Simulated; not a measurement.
# Calculated records

### Doping CeO (Fm-3m) with electrons and holes

It takes space group Fm-3m (No. 225, cubic). The conventional cell has a = 5.110 Å, b = 5.110 Å, c = 5.110 Å, α = 90.00°, β = 90.00°, γ = 90.00°. Nearest to Ce lie 6 O at 2.56 Å. Nearest to O lie 6 Ce at 2.56 Å. Farther neighbours and most contacts between anions are not listed.

```xyz
2
Lattice="0.0000 2.5552 2.5552 2.5552 0.0000 2.5552 2.5552 2.5552 0.0000" Properties=species:S:1:pos:R:3 pbc="T T T"
Ce    0.0000    0.0000    0.0000
O     2.5552    2.5552    2.5552
```

```
method                                          : DFT PBEsol, scalar-relativistic, plane waves, PAW, the trivalent lanthanide norm-conserving with 4f in the core; PAW set nc+soft_1
program                                         : unnamed code
settings of one run                             : cutoff 653.073 eV, 8×8×8 k-mesh, Methfessel-Paxton occupations, smearing width 0.2 eV, 12×12×12 scattering mesh, 2×2×2 q-mesh, PAW set nc+soft 1
cost                                            : 10 runs, 2.3 min in all on 4 threads of AMD EPYC 9R14 (Zen 4), shared host (the runs of this entry)
notes                                           : The files freeze the 4f shell of Ce into the core, so its moment is left out. The program’s warnings: eigensolver not converged and mixed PAW set. The crystal may be a metal at this level alone. The resistivity is not converged: the component that moves most changes by 46 % between the two finest meshes at 300 K. The cell is held at the neutral lattice, and the background stands in for dopants, which would also scatter. This may be a metal at this level alone: the functional, the spin order or a missing U can close a gap that the real material has. In the run quoted no mode is imaginary at the wavevectors of the 2×2×2 mesh; wavevectors off that mesh are interpolated. Only scattering by harmonic phonons counts; impurities, grain boundaries and thermal expansion are left out. The 4f shell is frozen in the core as a trivalent ion, so 4f moments, their disorder scattering and any valence change are absent. In some cerium compounds the valence is mixed, which this core cannot show.
run                                             : PBEsol, q 2×2×2, k 8×8×8, scattering 12×12×12
coupling constant λ                             : 0.714
log mean phonon energy ħω_log                   : 21.0 meV
states at the Fermi level                       : 0.379 states/eV/spin/cell
resistivity at 300 K                            : 16.5 μΩ cm
Drude plasma energy                             : 7.39 eV
resistivity times mean free path                : 8.96 × 10⁻¹⁶ Ω m²
Hall coefficient at 300 K                       : -19 × 10⁻¹¹ m³/C
change between its two finest scattering meshes : λ 5 %, resistivity at 300 K 46 %
time of that run                                : 18 s
-0.4 electrons a cell: N(E_F), λ, ρ(300 K)      : 0.262 states/eV a spin, 0.475, 15.1 μΩ cm
-0.2 electrons a cell: N(E_F), λ, ρ(300 K)      : 0.322 states/eV a spin, 0.613, 16.1 μΩ cm
-0.1 electrons a cell: N(E_F), λ, ρ(300 K)      : 0.359 states/eV a spin, 0.634, 14.8 μΩ cm
+0 electrons a cell: N(E_F), λ, ρ(300 K)        : 0.379 states/eV a spin, 0.714, 16.5 μΩ cm
+0.1 electrons a cell: N(E_F), λ, ρ(300 K)      : 0.429 states/eV a spin, 0.897, 21.5 μΩ cm
+0.2 electrons a cell: N(E_F), λ, ρ(300 K)      : 0.506 states/eV a spin, 1.18, 27.8 μΩ cm
+0.4 electrons a cell: N(E_F), λ, ρ(300 K)      : 0.443 states/eV a spin, 0.980, 23.9 μΩ cm
```

Over the 7 runs that ended, ρ(300 K) of CeO (Fm-3m) spans 14.8 to 27.8 μΩ cm and λ 0.475 to 1.18; the run with 0.2 electrons added a cell on a uniform background lies farthest from the median resistivity of 16.5 (+69 %). λ rises and falls with the density of states across the fillings, though the phonons change too.

[Logs are printed without paths, hosts, clocks, repeated set-up lines and the standing remarks that a program may print on its own settings, such as how far it seeks lower states.]

[Hosts, paths, dates, database ids (printed as entryN), source tags and the programs' standing remarks are cut or masked in the printed files.]
